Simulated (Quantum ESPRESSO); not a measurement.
# Zone-centre vibrations of hexagonal osmium: symmetry species and the number of infrared and Raman lines

## What a spectrometer could show

Before looking for vibrational lines of osmium metal, I want to know how many the crystal permits. A line beyond that number would point to strain, defects or a second-order process. The count also checks the mode labels of a density-functional calculation, whose starting structure came from the Crystallography Open Database.

Osmium is hexagonal close-packed, with two equivalent atoms in the primitive cell.

Occupied sites (from the relaxed cell by a symmetry search):

| element | Wyckoff letter | site symmetry | atoms in the primitive cell |
| --- | --- | --- | --- |
| Os | c | -6m2 | 2 |

| quantity | symbol | value | unit | origin |
| --- | --- | --- | --- | --- |
| atoms in the primitive cell | $N$ | 2 | – | from the cell |
| order of the point group | $h$ | 24 | – | from the cell's symmetry |
| computed frequency of the E₂g mode nearest the measured line | $\tilde\nu_1$ | 168.4 | cm⁻¹ | computed [1] |

[1] Computed: Quantum ESPRESSO 7.5, DFT PBEsol, scalar-relativistic, plane waves, PseudoDojo norm-conserving pseudopotentials.

The frequency in the data plays no part in the count; I keep it for a comparison with a measured line.

## From displacements to characters

I start from the harmonic equation of motion at wavevector $\mathbf q=0$,

$$\sum_{\kappa'\beta} D_{\kappa\alpha,\kappa'\beta}\,e_{\kappa'\beta}=\omega^2 e_{\kappa\alpha},$$

where $D$ is the dynamical matrix, $\kappa$ labels the atoms and $\alpha$ the Cartesian directions. Setting $\mathbf q=0$ is an approximation: light has a small wavevector, but its wavelength is so much longer than the cell that neighbouring cells move almost in step.

Every space-group operation commutes with $D$, so each frequency belongs to a representation of the group. At $\mathbf q=0$ lattice translations change nothing, and what remains is the factor group, isomorphic to $D_{6h}$.

An operation $R$ carries the displacement of one atom to the site of its image and rotates it. An atom therefore adds to the trace only if its image is itself or a lattice translate of itself:

$$\chi(R)=N_R\,\chi_v(R),\qquad \chi_v(R)=\pm1+2\cos\theta .$$

The plus sign is for proper rotations, the minus sign for rotations combined with a reflection in the plane normal to the axis. For $S_3$, $\chi_v=-1+2\cos120^\circ=-2$; both atoms stay in place, so the character is $2\times(-2)=-4$. The sixfold operation is a screw that exchanges the two atoms, as inversion does, and both have $N_R=0$.

Classes of the factor group: size g, atoms N_R that an operation of the space group leaves in place up to a lattice translation, character of a polar vector, their product, and the character of a symmetric second-rank tensor [χᵥ(R)² + χᵥ(R²)]/2 (from the cell's symmetry operations):

| class | g | N_R | χᵥ | N_R χᵥ | χ of the tensor |
| --- | --- | --- | --- | --- | --- |
| E | 1 | 2 | 3 | 6 | 6 |
| C₆ | 2 | 0 | 2 | 0 | 2 |
| C₃ | 2 | 2 | 0 | 0 | 0 |
| C₂ | 1 | 0 | −1 | 0 | 2 |
| C₂' | 3 | 0 | −1 | 0 | 2 |
| C₂'' | 3 | 2 | −1 | −2 | 2 |
| i | 1 | 0 | −3 | 0 | 6 |
| S₃ | 2 | 2 | −2 | −4 | 2 |
| S₆ | 2 | 0 | 0 | 0 | 0 |
| σh | 1 | 2 | 1 | 2 | 2 |
| σd | 3 | 2 | 1 | 2 | 2 |
| σv | 3 | 0 | 1 | 0 | 2 |

Character table of D₆h, with the number of times that each representation occurs in the vector and in the symmetric tensor (pure mathematics):

| irrep | E | C₆ | C₃ | C₂ | C₂' | C₂'' | i | S₃ | S₆ | σh | σd | σv | in vector | in tensor |
| --- | --- | --- | --- | --- | --- | --- | --- | --- | --- | --- | --- | --- | --- | --- |
| A₁g | 1 | 1 | 1 | 1 | 1 | 1 | 1 | 1 | 1 | 1 | 1 | 1 | 0 | 2 |
| A₂g | 1 | 1 | 1 | 1 | −1 | −1 | 1 | 1 | 1 | 1 | −1 | −1 | 0 | 0 |
| B₁g | 1 | −1 | 1 | −1 | 1 | −1 | 1 | −1 | 1 | −1 | 1 | −1 | 0 | 0 |
| B₂g | 1 | −1 | 1 | −1 | −1 | 1 | 1 | −1 | 1 | −1 | −1 | 1 | 0 | 0 |
| E₁g | 2 | 1 | −1 | −2 | 0 | 0 | 2 | 1 | −1 | −2 | 0 | 0 | 0 | 1 |
| E₂g | 2 | −1 | −1 | 2 | 0 | 0 | 2 | −1 | −1 | 2 | 0 | 0 | 0 | 1 |
| A₁u | 1 | 1 | 1 | 1 | 1 | 1 | −1 | −1 | −1 | −1 | −1 | −1 | 0 | 0 |
| A₂u | 1 | 1 | 1 | 1 | −1 | −1 | −1 | −1 | −1 | −1 | 1 | 1 | 1 | 0 |
| B₁u | 1 | −1 | 1 | −1 | 1 | −1 | −1 | 1 | −1 | 1 | −1 | 1 | 0 | 0 |
| B₂u | 1 | −1 | 1 | −1 | −1 | 1 | −1 | 1 | −1 | 1 | 1 | −1 | 0 | 0 |
| E₁u | 2 | 1 | −1 | −2 | 0 | 0 | −2 | −1 | 1 | 2 | 0 | 0 | 1 | 0 |
| E₂u | 2 | −1 | −1 | 2 | 0 | 0 | −2 | 1 | 1 | −2 | 0 | 0 | 0 | 0 |

## Reducing the representation

The number of times each irreducible representation occurs is

$$n_i=\frac1h\sum_{\rm classes} g\,\chi_i\,N_R\chi_v .$$

Only $E$, $C_2''$, $S_3$, $\sigma_h$ and $\sigma_d$ have a non-zero product $N_R\chi_v$. Taking them in that order, and omitting terms where $\chi_i=0$, I get

$$n(B_{1g})=\frac{1\cdot1\cdot6+3(-1)(-2)+2(-1)(-4)+1(-1)2+3\cdot1\cdot2}{24}=1,$$

$$n(E_{2g})=\frac{1\cdot2\cdot6+2(-1)(-4)+1\cdot2\cdot2}{24}=1,$$

$$n(A_{2u})=\frac{1\cdot1\cdot6+3(-1)(-2)+2(-1)(-4)+1(-1)2+3\cdot1\cdot2}{24}=1,$$

$$n(E_{1u})=\frac{1\cdot2\cdot6+2(-1)(-4)+1\cdot2\cdot2}{24}=1.$$

The $E$ species are doubly degenerate, so the degrees of freedom add up to

$$1\times1+2\times1+1\times1+2\times1=6=3N .$$

Nothing is left over, and the other eight representations do not occur.

A rigid translation of the crystal transforms as a polar vector, $A_{2u}+E_{1u}$. Removing these three acoustic modes leaves

$$\Gamma_{\rm opt}=B_{1g}+E_{2g}.$$

In both species the two atoms move against each other, along $c$ in $B_{1g}$ and in the basal plane in $E_{2g}$. Inversion exchanges the atoms and reverses their displacements, which reproduces the same pattern; hence both are even.

## Which modes couple to light

First-order infrared absorption needs a dipole linear in the displacement, so the mode must occur in the vector:

$$N_{\rm IR}=(1-1)+(1-1)+0=0 .$$

The absence of an infrared line is thus a matter of symmetry, not of screening by the conduction electrons.

First-order Raman scattering needs a linear change of the polarizability. I take this as a symmetric tensor, which contains $2A_{1g}+E_{1g}+E_{2g}$. With an upright subscript for the Raman count,

$$N_{\rm R}=1+0=1 .$$

The symmetric tensor is strictly a non-resonant approximation, and a metal absorbs visible light. An antisymmetric part would transform as an axial vector, obtained here by multiplying the polar vector by $A_{1u}$: $A_{2g}+E_{1g}$. Osmium has no optical mode of either species, so the count survives.

The crystal therefore has two distinct optical frequencies: the doubly degenerate $E_{2g}$ mode is Raman active, and the $B_{1g}$ mode is silent in both spectra.

| step | symbol | value | unit |
| --- | --- | --- | --- |
| number of B₁g representations, acoustic modes included | $n(B₁g)$ | 1 | – |
| number of E₂g representations, acoustic modes included | $n(E₂g)$ | 1 | – |
| number of A₂u representations, acoustic modes included | $n(A₂u)$ | 1 | – |
| number of E₁u representations, acoustic modes included | $n(E₁u)$ | 1 | – |
| check: degrees of freedom | $3N$ | 6 | – |
| distinct infrared-active optical frequencies (transverse) | $N_{\rm IR}$ | 0 | – |
| distinct Raman-active optical frequencies | $N_{\rm R}$ | 1 | – |

## Against the calculation and a measured line

Computed optical modes, labelled afterwards from the symmetry of their eigenvectors (computed: Quantum ESPRESSO 7.5, DFT PBEsol, scalar-relativistic, plane waves, PseudoDojo norm-conserving pseudopotentials):

| frequency (cm⁻¹) | label | share of the kinetic energy |
| --- | --- | --- |
| 168.4 | E₂g | Os 100 % |
| 226.2 | B₁g | Os 100 % |

The runs behind the computed values (settings):

| task | program | k mesh | cutoff | occupations | volume an atom (Å³) |
| --- | --- | --- | --- | --- | --- |
| zone-centre modes, IR and Raman | Quantum ESPRESSO | 15×15×8 | 74 Ry | mv 0.02 Ry | 13.874 |

| quantity | by hand | reference | unit | hand value less reference |
| --- | --- | --- | --- | --- |
| number of B₁g representations, against the labels of the computed eigenvectors (acoustic modes included) | 1 | 1 (a) | – | 0 |
| number of E₂g representations, against the labels of the computed eigenvectors (acoustic modes included) | 1 | 1 (a) | – | 0 |
| number of A₂u representations, against the labels of the computed eigenvectors (acoustic modes included) | 1 | 1 (a) | – | 0 |
| computed frequency, against the measured line (E2g zone-centre optical phonon, zero-pressure frequency from polynomial fit, 514 nm excitation) | 168.4 | 164.9 (b) | cm⁻¹ | +3.5 (+2.1 %) |

(a) Full calculation, as in [1].

(b) Measured: "Raman scattering in osmium under pressure" (2005, arXiv:cond-mat/0503272); 300 K; Raman scattering in diamond anvil cell; high-purity single crystal plate, [0001] orientation, helium and methanol/ethanol medium; Zero-pressure value from polynomial fit; frequency depends on laser wavelength and temperature through non-adiabatic electron-phonon effects (514 nm, 300 K); stated uncertainty 0.061 %.

The agreement of the counts checks my bookkeeping and the labelling. It says nothing about the quality of the functional, since any calculation that keeps this structure must give the same species.

The frequency is a separate test, of the calculation alone. The computed $E_{2g}$ value lies 3.5 cm⁻¹, or 2.1 %, above the Raman line measured at 300 K with 514 nm light. That is far outside the stated experimental uncertainty, but within the few per cent I would roughly expect of PBEsol for a metal.

Part of the excess has a clear sign. The calculation uses a static lattice, whereas zero-point motion and heat expand the real one and usually soften its vibrations. For a stiff metal I would guess a few tenths of a per cent in volume; with a Grüneisen parameter of roughly 2, this lowers the frequency by somewhat under 1 %. The choice of functional matters more: a PBE calculation with the same mesh and cutoff relaxes to a volume roughly 3 % larger and puts this mode roughly 3 % lower, below the measured line.

The electronic response probably acts the other way. The calculation lets the electrons follow the atoms adiabatically, which softens the mode; where they cannot follow fully, the real frequency should be higher. The measured line does depend on laser wavelength and temperature through this coupling, so its small fit uncertainty should not be read as the uncertainty of a unique zone-centre frequency.

## Where the count holds

The count holds at any temperature or hydrostatic pressure at which the crystal keeps this structure, and for grains much larger than the cell. Strong electron–phonon coupling can shift and broaden the line without changing its species.

Uniaxial strain in the basal plane removes the threefold symmetry. It splits $E_{2g}$ and makes the former $B_{1g}$ mode Raman allowed, because that mode can then transform like $xz$ or $yz$. Alloying, defects and grains of a few nanometres relax the condition $\mathbf q=0$ and admit broad scattering from the rest of the zone. Second-order scattering follows other rules: the overtone of the silent mode is allowed, since $B_{1g}\times B_{1g}=A_{1g}$. A sharp first-order feature near 226 cm⁻¹ would therefore make me suspect strain before I doubted the count.

Measured cost of this study's runs, whether or not they are used above (Os, 2 atoms), on shared hosts:

| program | run | level | k-mesh | cutoff | hardware | runs | wall time |
| --- | --- | --- | --- | --- | --- | --- | --- |
| Quantum ESPRESSO's pw.x | SCF | LDA | 9×9×4 | 74 Ry | 4 MPI ranks of Intel Xeon at 2.70GHz | 1 | 5.4 s |
| Quantum ESPRESSO's pw.x | cell relaxation | LDA | 15×15×8 | 89 Ry | 4 MPI ranks of Intel Xeon at 2.70GHz | 1 | 1.7 min |
| Quantum ESPRESSO's pw.x | SCF | LDA | 15×15×8 | 74 Ry | 4 MPI ranks of Intel Xeon at 2.70GHz | 1 | 20 s |
| Quantum ESPRESSO's pw.x | SCF | PBE | 9×9×4 | 74 Ry | 4 MPI ranks of Intel Xeon at 2.70GHz | 1 | 5.1 s |
| Quantum ESPRESSO's pw.x | cell relaxation | PBE | 15×15×8 | 89 Ry | 4 MPI ranks of Intel Xeon at 2.70GHz | 1 | 2 min |
| Quantum ESPRESSO's pw.x | SCF | PBE | 15×15×8 | 74 Ry | 4 MPI ranks of Intel Xeon at 2.70GHz | 3 | 21 to 44 s each |
| Quantum ESPRESSO's pw.x | SCF | PBEsol | 9×9×4 | 74 Ry | 4 MPI ranks of Intel Xeon at 2.70GHz | 1 | 5 s |
| Quantum ESPRESSO's pw.x | cell relaxation | PBEsol | 15×15×8 | 89 Ry | 4 MPI ranks of Intel Xeon at 2.70GHz | 1 | 1.8 min |
| Quantum ESPRESSO's pw.x | SCF | PBEsol | 15×15×8 | 74 Ry | 4 MPI ranks of Intel Xeon at 2.70GHz | 3 | 24 to 78 s each |
| Quantum ESPRESSO's ph.x | phonons by linear response | PBEsol | 15×15×8 | 74 Ry | 4 MPI ranks of Intel Xeon at 2.70GHz | 1 | 5.7 min |
| Quantum ESPRESSO's dynmat.x | zone-centre modes, IR and Raman | PBEsol | 15×15×8 | 74 Ry | 1 thread of Intel Xeon at 2.70GHz | 1 | 0.74 s |

Each time is that of one step. Some steps read the files of earlier runs, which need not all be listed here.
